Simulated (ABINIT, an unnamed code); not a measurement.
## How the form of the self-energy moves the gap of LiBr (Fm-3m)

Wanted: the gap of LiBr (Fm-3m) under several approximations, with cost.

Method: PBE and many-body steps on it, plane waves, in ABINIT 10.8.3.

**1. Starting point**

The structure is cubic, space group Fm-3m (No. 225). The conventional cell has a = 5.501 Å, b = 5.501 Å, c = 5.501 Å, α = 90.00°, β = 90.00°, γ = 90.00°. Li has 6 Br at 2.75 Å nearest. Nearest to Br lie 6 Li at 2.75 Å. Farther neighbours and most contacts between anions are not listed.

Coordinates:

```cif
data_structure
_symmetry_space_group_name_H-M 'P 1'
_symmetry_Int_Tables_number 1
_cell_length_a 3.8900
_cell_length_b 3.8900
_cell_length_c 3.8900
_cell_angle_alpha 60.000
_cell_angle_beta 60.000
_cell_angle_gamma 60.000
_cell_volume 41.62
loop_
_atom_site_label
_atom_site_type_symbol
_atom_site_fract_x
_atom_site_fract_y
_atom_site_fract_z
_atom_site_occupancy
Li1 Li 0.00000 0.00000 0.00000 1
Br2 Br 0.50000 0.50000 0.50000 1
```

The cell and positions come from the Crystallography Open Database and are kept as given unless a step says otherwise.

**2. Empty states on the mesh, 6×6×6 mesh, 769 bands**

This step: ABINIT 10.8.3; DFT, PBE, plane waves, norm-conserving pseudopotentials.

The sums over transitions need many empty states on a uniform mesh; this step solves for them.

run.abi

```
acell 3*1.0 Angstrom
rprim 
  0.000000000000 2.750650000000 2.750650000000
  2.750650000000 0.000000000000 2.750650000000
  2.750650000000 2.750650000000 0.000000000000
ntypat 2
znucl 3 35
natom 2
typat 1 2
xred 
  0.000000000000 0.000000000000 0.000000000000
  0.500000000000 0.500000000000 0.500000000000
pp_dirpath "pseudos"
pseudos "Li.upf, Br.upf"
ecut 33
ngkpt 6 6 6
nshiftk 1
shiftk 0 0 0
kptopt 1
chksymbreak 0
irdden 1
istwfk *1
nband 769
prtvol 0
optdriver 6
gwr_task "HDIAGO"
paral_kgb 0
occopt 1
indata_prefix "in"
outdata_prefix "out"
tmpdata_prefix "tmp"
```

Command:

```
> OMP_NUM_THREADS=1 mpirun -n 8 abinit run.abi > log
```

What it wrote:

```text
.Version 10.8.3 of ABINIT. v10.8.2 released Aug 2026.

 Symmetries : space group Fm -3 m (#225); Bravais cF (face-center cubic)
[... echo of the input left out ...]
== DATASET  1 ==================================================================
-   mpi_nproc: 8, omp_nthreads: 1 (-1 if OMP is not activated)

--- !DatasetInfo
iteration_state: {dtset: 1, }
dimensions: {natom: 2, nkpt: 16, mband: 769, nsppol: 1, nspinor: 1, nspden: 1, mpw: 2637, }
cutoff_energies: {ecut:  33.0, pawecutdg:  -1.0, }
[...]
Direct band gap semiconductor
 Fundamental gap:     4.938 (eV)
   VBM:     0.621 (eV) at k: [ 0.0000E+00,  0.0000E+00,  0.0000E+00]
   CBM:     5.559 (eV) at k: [ 0.0000E+00,  0.0000E+00,  0.0000E+00]
 Direct gap:         4.938 (eV) at k: [ 0.0000E+00,  0.0000E+00,  0.0000E+00]

== END DATASET(S) ==============================================================
================================================================================

 -outvars: echo values of variables after computation  --------
           etotal      0.0000000000E+00
            nband         769
             nkpt          16
          spgroup         225
 [... the other variables as echoed above ...]

 Calculation completed.
```

Wall time 88 s (8 MPI ranks of Arm Neoverse N1, shared host); peak memory 3.5 GiB.

This step gave:

| Item | Value |
| --- | --- |
| gap | 4.938 eV |
| k of the valence top | 0, 0, 0 |
| k of the conduction bottom | 0, 0, 0 |
| least direct gap | 4.938 eV |
| k points computed | 16 |
| lowest point of the top converged band, above the valence top | 389.3689 eV |

On this mesh the gap is 4.938 eV.

The density comes from a self-consistent run that is not shown.

**3. Screening, 6×6×6 mesh, 313 bands, screening to 283 eV**

The RPA dielectric matrix is built and inverted for each q.

This step: RPA screening on PBE, plane waves, norm-conserving pseudopotentials.

run.abi, as its differences from that of step 2:

```diff
@@ -20,10 +20,11 @@
 chksymbreak 0
-irdden 1
 istwfk *1
-nband 769
-prtvol 0
-optdriver 6
-gwr_task "HDIAGO"
-paral_kgb 0
 occopt 1
+irdwfk 1
+optdriver 3
+nband 313
+ecuteps 10.4
+inclvkb 2
+awtr 1
+symchi 1
 indata_prefix "in"
```

What it wrote:

```text
.Version 10.8.3 of ABINIT. v10.8.2 released Aug 2026.

 Symmetries : space group Fm -3 m (#225); Bravais cF (face-center cubic)
[... echo of the input left out ...]
== DATASET  1 ==================================================================
-   mpi_nproc: 8, omp_nthreads: 1 (-1 if OMP is not activated)

--- !DatasetInfo
iteration_state: {dtset: 1, }
dimensions: {natom: 2, nkpt: 16, mband: 313, nsppol: 1, nspinor: 1, nspden: 1, mpw: 2637, }
cutoff_energies: {ecut:  33.0, pawecutdg:  -1.0, }
electrons: {nelect:   1.00000000E+01, charge:   0.00000000E+00, occopt:   1.00000000E+00, tsmear:   1.00000000E-02, }

 SCREENING: Calculation of the susceptibility and dielectric matrices

 Based on a program developped by R.W. Godby, V. Olevano, G. Onida, and L. Reining.
 Incorporated in ABINIT by V. Olevano, G.-M. Rignanese, and M. Torrent.
.Using double precision arithmetic ; gwpc =  8

[... cell and pseudopotentials left out ...]
--------------------------------------------------------------------------------

 ==== K-mesh for the wavefunctions ====
 Number of points in the irreducible wedge :    16
[... list of points left out ...]
 Together with 48 symmetry operations and time-reversal symmetry
 yields   216 points in the full Brillouin Zone.

 ==== Q-mesh for the screening function ====
 Number of points in the irreducible wedge :    16
[... list of points left out ...]
 Together with 48 symmetry operations and time-reversal symmetry
 yields   216 points in the full Brillouin Zone.

 setmesh: FFT mesh size selected  =    30x   30x   30
          total number of points  =        27000

 vcoul_init : cutoff-mode = AUXILIARY_FUNCTION
 q-points for optical limit:   1
     1)      0.000010    0.000020    0.000030

- screening: taking advantage of time-reversal symmetry
- Maximum band index for partially occupied states nbvw = 5
- Remaining bands to be divided among processors   nbcw = 308
- Number of bands treated by each node ~38

 Number of electrons calculated from density =   10.0000; Expected =   10.0000
 average of density, n =  0.035601
 r_s =    1.8857
 omega_plasma =   18.2008 [eV]

 calculating chi0 at frequencies [eV] :
  1    0.000000E+00    0.000000E+00
  2    0.000000E+00    1.820075E+01

--------------------------------------------------------------------------------
  q-point number  1        q = ( 0.000000, 0.000000, 0.000000) [r.l.u.]
--------------------------------------------------------------------------------
[... chi0 elements left out ...]
 For q-point:  0.000010 0.000020 0.000030
  dielectric constant =   3.1699
  dielectric constant without local fields =   3.7701

  Average fulfillment of the sum rule on Im[epsilon] for q-point    1 :     98.46  [%]
[... wings left out ...]
  q-point number  2        q = ( 0.166667, 0.000000, 0.000000) [r.l.u.]
--------------------------------------------------------------------------------
[... chi0 elements left out ...]
  Average fulfillment of the sum rule on Im[epsilon] for q-point    2 :    102.66  [%]

 [... 14 further q-points ...]
```

Elapsed: 14 min, on 8 MPI ranks; peak memory 3.9 GiB.

This step gave:

```yaml
eps_infinity_with_local_fields_on_this_mesh_along_the_program_s_q_direction: 3.170
the_same_without_local_fields: 3.770
plasma_frequency: 18.20 eV
plane_waves_in_the_screening_matrix: 459
```

Local fields lower ε∞ by 16 %.

**4. G0W0, Godby-Needs plasmon pole**

The self-energy is evaluated for the states that the input lists, and the levels follow from it, in one-shot runs by the linearised quasiparticle equation.

This step: G0W0 on PBE, plane waves, norm-conserving pseudopotentials.

run.abi, as its differences from that of step 3:

```diff
@@ -23,8 +23,15 @@
 irdwfk 1
-optdriver 3
+optdriver 4
 nband 313
+gwcalctyp 0
+ecutsigx 33
+symsigma 1
+nkptgw 1
+kptgw 
+  0.0000000000 0.0000000000 0.0000000000
+bdgw 
+  3 9
 ecuteps 10.4
-inclvkb 2
-awtr 1
-symchi 1
+irdscr 1
+ppmodel 1
 indata_prefix "in"
```

What it wrote:

```text
.Version 10.8.3 of ABINIT. v10.8.2 released Aug 2026.

 Symmetries : space group Fm -3 m (#225); Bravais cF (face-center cubic)
[... echo of the input left out ...]
== DATASET  1 ==================================================================
-   mpi_nproc: 8, omp_nthreads: 1 (-1 if OMP is not activated)

--- !DatasetInfo
iteration_state: {dtset: 1, }
dimensions: {natom: 2, nkpt: 16, mband: 313, nsppol: 1, nspinor: 1, nspden: 1, mpw: 2637, }
cutoff_energies: {ecut:  33.0, pawecutdg:  -1.0, }
electrons: {nelect:   1.00000000E+01, charge:   0.00000000E+00, occopt:   1.00000000E+00, tsmear:   1.00000000E-02, }

 SIGMA: Calculation of the GW corrections

 Based on a program developped by R.W. Godby, V. Olevano, G. Onida, and L. Reining.
 Incorporated in ABINIT by V. Olevano, G.-M. Rignanese, and M. Torrent.
.Using double precision arithmetic ; gwpc =  8

[... cell and pseudopotentials left out ...]
--------------------------------------------------------------------------------

 ==== K-mesh for the wavefunctions ====
 Number of points in the irreducible wedge :    16
[... list of points left out ...]
 Together with 48 symmetry operations and time-reversal symmetry
 yields   216 points in the full Brillouin Zone.

 ==== Q-mesh for screening function ====
 Number of points in the irreducible wedge :    16
[... list of points left out ...]
 Together with 48 symmetry operations and time-reversal symmetry
 yields   216 points in the full Brillouin Zone.

 vcoul_init : cutoff-mode = AUXILIARY_FUNCTION
 q-points for optical limit:   1
     1)      0.000010    0.000020    0.000030
 setmesh: FFT mesh size selected  =    40x   40x   40
          total number of points  =        64000

 Number of electrons calculated from density =   10.0000; Expected =   10.0000
 average of density, n =  0.035601
 r_s =    1.8857
 omega_plasma =   18.2008 [eV]

 === KS Band Gaps ===
  >>>> For spin  1
   Minimum direct gap =   4.9381 [eV], located at k-point      :   0.0000  0.0000  0.0000
   Fundamental gap    =   4.9381 [eV], Top of valence bands at :   0.0000  0.0000  0.0000
                                       Bottom of conduction at :   0.0000  0.0000  0.0000
 SIGMA fundamental parameters:
 PLASMON POLE MODEL  1
 number of plane-waves for SigmaX                 2637
 number of plane-waves for SigmaC and W            459
 number of plane-waves for wavefunctions          2637
 number of bands                                   313
 number of independent spin polarizations            1
 number of spinorial components                      1
 number of k-points in IBZ                          16
 number of q-points in IBZ                          16
 number of symmetry operations                      48
 number of k-points in BZ                          216
 number of q-points in BZ                          216
 number of frequencies for dSigma/dE                 9
 frequency step for dSigma/dE [eV]                0.25
 number of omega for Sigma on real axis              0
 max omega for Sigma on real axis  [eV]           0.00
 zcut for avoiding poles [eV]                     0.10

 EPSILON^-1 parameters (SCR file):
 dimension of the eps^-1 matrix on file            459
 dimension of the eps^-1 matrix used               459
 number of plane-waves for wavefunctions          2637
 number of bands                                   313
 number of q-points in IBZ                          16
 number of frequencies                               2
 number of real frequencies                          1
 number of imag frequencies                          1

 matrix elements of self-energy operator (all in [eV])

 Perturbative Calculation

--- !SelfEnergy_ee
iteration_state: {dtset: 1, }
kpoint     : [   0.000,    0.000,    0.000, ]
spin       : 1
KS_gap     :    4.938
QP_gap     :    7.153
Delta_QP_KS:    2.215
data: !SigmaeeData |
     Band     E0 <VxcDFT>   SigX SigC(E0)      Z dSigC/dE  Sig(E)    E-E0       E
        3   0.621 -13.197 -16.770   1.525   0.804  -0.243 -14.844  -1.648  -1.026
        4   0.621 -13.197 -16.770   1.525   0.804  -0.243 -14.844  -1.648  -1.026
        5   0.621 -13.197 -16.770   1.525   0.804  -0.243 -14.844  -1.648  -1.026
        6   5.559  -8.505  -4.368  -3.462   0.840  -0.190  -7.937   0.567   6.127
        7  11.140  -8.415  -3.746  -3.779   0.833  -0.201  -7.674   0.741  11.881
        8  11.140  -8.415  -3.746  -3.779   0.833  -0.201  -7.674   0.741  11.881
        9  11.140  -8.415  -3.746  -3.779   0.833  -0.201  -7.674   0.741  11.881

== END DATASET(S) ==============================================================
================================================================================

 -outvars: echo values of variables after computation  --------
           etotal      0.0000000000E+00
            nband         313
             nkpt          16
          spgroup         225
 [... the other variables as echoed above ...]

 Calculation completed.
```

The job ended after 80 s (8 MPI ranks; peak memory 4.7 GiB; 11 min of CPU time).

This step gave:

```
G0W0 gap on the points computed              : 7.153 eV
starting gap on the mesh                     : 4.938 eV
k of the valence top                         : 0, 0, 0
k of the conduction bottom                   : 0, 0, 0
Z at the valence top                         : 0.804
Z at the conduction bottom                   : 0.84
least direct G0W0 gap on the computed points : 7.153 eV
```

The gap on the mesh goes from 4.94 eV to 7.15 eV, a correction of +2.21 eV.

**5. G0W0, Hybertsen-Louie plasmon pole**

run.abi, as its differences from that of step 4:

```diff
@@ -35,3 +35,3 @@
 irdscr 1
-ppmodel 1
+ppmodel 2
 indata_prefix "in"
```

What it wrote:

```text
.Version 10.8.3 of ABINIT. v10.8.2 released Aug 2026.

 Symmetries : space group Fm -3 m (#225); Bravais cF (face-center cubic)
[... echo of the input left out ...]
== DATASET  1 ==================================================================
-   mpi_nproc: 8, omp_nthreads: 1 (-1 if OMP is not activated)

--- !DatasetInfo
iteration_state: {dtset: 1, }
dimensions: {natom: 2, nkpt: 16, mband: 313, nsppol: 1, nspinor: 1, nspden: 1, mpw: 2637, }
cutoff_energies: {ecut:  33.0, pawecutdg:  -1.0, }
electrons: {nelect:   1.00000000E+01, charge:   0.00000000E+00, occopt:   1.00000000E+00, tsmear:   1.00000000E-02, }

 SIGMA: Calculation of the GW corrections

 Based on a program developped by R.W. Godby, V. Olevano, G. Onida, and L. Reining.
 Incorporated in ABINIT by V. Olevano, G.-M. Rignanese, and M. Torrent.
.Using double precision arithmetic ; gwpc =  8

[... cell and pseudopotentials left out ...]
--------------------------------------------------------------------------------

 ==== K-mesh for the wavefunctions ====
 Number of points in the irreducible wedge :    16
[... list of points left out ...]
 Together with 48 symmetry operations and time-reversal symmetry
 yields   216 points in the full Brillouin Zone.

 ==== Q-mesh for screening function ====
 Number of points in the irreducible wedge :    16
[... list of points left out ...]
 Together with 48 symmetry operations and time-reversal symmetry
 yields   216 points in the full Brillouin Zone.

 vcoul_init : cutoff-mode = AUXILIARY_FUNCTION
 q-points for optical limit:   1
     1)      0.000010    0.000020    0.000030
 setmesh: FFT mesh size selected  =    40x   40x   40
          total number of points  =        64000

 Number of electrons calculated from density =   10.0000; Expected =   10.0000
[...]
number of q-points in BZ                          216
 number of frequencies for dSigma/dE                 9
 frequency step for dSigma/dE [eV]                0.25
 number of omega for Sigma on real axis              0
 max omega for Sigma on real axis  [eV]           0.00
 zcut for avoiding poles [eV]                     0.10

 EPSILON^-1 parameters (SCR file):
 dimension of the eps^-1 matrix on file            459
 dimension of the eps^-1 matrix used               459
 number of plane-waves for wavefunctions          2637
 number of bands                                   313
 number of q-points in IBZ                          16
 number of frequencies                               2
 number of real frequencies                          1
 number of imag frequencies                          1

 matrix elements of self-energy operator (all in [eV])

 Perturbative Calculation

--- !SelfEnergy_ee
iteration_state: {dtset: 1, }
kpoint     : [   0.000,    0.000,    0.000, ]
spin       : 1
KS_gap     :    4.938
QP_gap     :    7.314
Delta_QP_KS:    2.376
data: !SigmaeeData |
     Band     E0 <VxcDFT>   SigX SigC(E0)      Z dSigC/dE  Sig(E)    E-E0       E
        3   0.621 -13.197 -16.770   1.163   0.834  -0.199 -15.206  -2.009  -1.388
        4   0.621 -13.197 -16.770   1.163   0.834  -0.199 -15.206  -2.009  -1.388
        5   0.621 -13.197 -16.770   1.163   0.834  -0.199 -15.206  -2.009  -1.388
        6   5.559  -8.505  -4.368  -3.712   0.864  -0.157  -8.138   0.367   5.926
        7  11.140  -8.415  -3.746  -4.002   0.861  -0.162  -7.840   0.575  11.715
        8  11.140  -8.415  -3.746  -4.002   0.861  -0.162  -7.840   0.575  11.715
        9  11.140  -8.415  -3.746  -4.002   0.861  -0.162  -7.840   0.575  11.715

== END DATASET(S) ==============================================================
================================================================================

 -outvars: echo values of variables after computation  --------
           etotal      0.0000000000E+00
            nband         313
             nkpt          16
          spgroup         225
 [... the other variables as echoed above ...]

 Calculation completed.
```

It took 80 s on 8 MPI ranks; peak memory 4.3 GiB.

Numbers from this step:

* G0W0 gap on the points computed: 7.314 eV
* starting gap on the mesh: 4.938 eV
* k of the valence top: 0, 0, 0
* k of the conduction bottom: 0, 0, 0
* Z at the valence top: 0.834
* Z at the conduction bottom: 0.864
* least direct G0W0 gap on the computed points: 7.314 eV

Against G0W0 in ABINIT (6×6×6 mesh, 313 bands, screening to 283 eV, Godby-Needs plasmon pole), the gap moves by +0.161 eV.

**6. G0W0, Engel-Farid plasmon pole**

run.abi, as its differences from that of step 5:

```diff
@@ -35,3 +35,3 @@
 irdscr 1
-ppmodel 2
+ppmodel 4
 indata_prefix "in"
```

What it wrote:

```text
.Version 10.8.3 of ABINIT. v10.8.2 released Aug 2026.

 Symmetries : space group Fm -3 m (#225); Bravais cF (face-center cubic)
[... echo of the input left out ...]
== DATASET  1 ==================================================================
-   mpi_nproc: 8, omp_nthreads: 1 (-1 if OMP is not activated)

--- !DatasetInfo
iteration_state: {dtset: 1, }
dimensions: {natom: 2, nkpt: 16, mband: 313, nsppol: 1, nspinor: 1, nspden: 1, mpw: 2637, }
cutoff_energies: {ecut:  33.0, pawecutdg:  -1.0, }
[...]
7  11.140  -8.415  -3.746  -3.914   0.840  -0.191  -7.780   0.634  11.774
        8  11.140  -8.415  -3.746  -3.914   0.840  -0.191  -7.780   0.634  11.774
        9  11.140  -8.415  -3.746  -3.914   0.840  -0.191  -7.780   0.634  11.774

== END DATASET(S) ==============================================================
================================================================================

 -outvars: echo values of variables after computation  --------
           etotal      0.0000000000E+00
            nband         313
             nkpt          16
          spgroup         225
 [... the other variables as echoed above ...]

 Calculation completed.
```

Run time: 41 s. Hardware: 8 MPI ranks; peak memory 3.8 GiB.

Numbers from this step:

```yaml
g0w0_gap_on_the_points_computed: 7.276 eV
starting_gap_on_the_mesh: 4.938 eV
k_of_the_valence_top: 0, 0, 0
k_of_the_conduction_bottom: 0, 0, 0
least_direct_g0w0_gap_on_the_computed_points: 7.276 eV
```

Against G0W0 in ABINIT (6×6×6 mesh, 313 bands, screening to 283 eV, Godby-Needs plasmon pole), the gap moves by +0.123 eV.

(Continued in part 2 of 2.)

[Paths, hosts, dates, memory and timing lines, banners, echoed tables and standing remarks are left out of the program output.]

[Logs are printed without paths, hosts, clocks, repeated set-up lines and the standing remarks that a program may print on its own settings, such as how far it seeks lower states.]

[Runs of the session that timed out or met a known fault of the program may be left out.]

[Hosts, paths, dates, database ids (printed as entryN), source tags and the programs' standing remarks are cut or masked in the printed files.]

[G0W0 gaps are taken among the corrected bands and points alone; a level outside them can change the order at an edge.]

[Where the unnamed code stands beside ABINIT at settings called matched, ABINIT's density can come from a denser mesh and the files from another edition; pairs whose starting gaps differed by over 0.03 eV were left out, so agreement reads better than it is.]
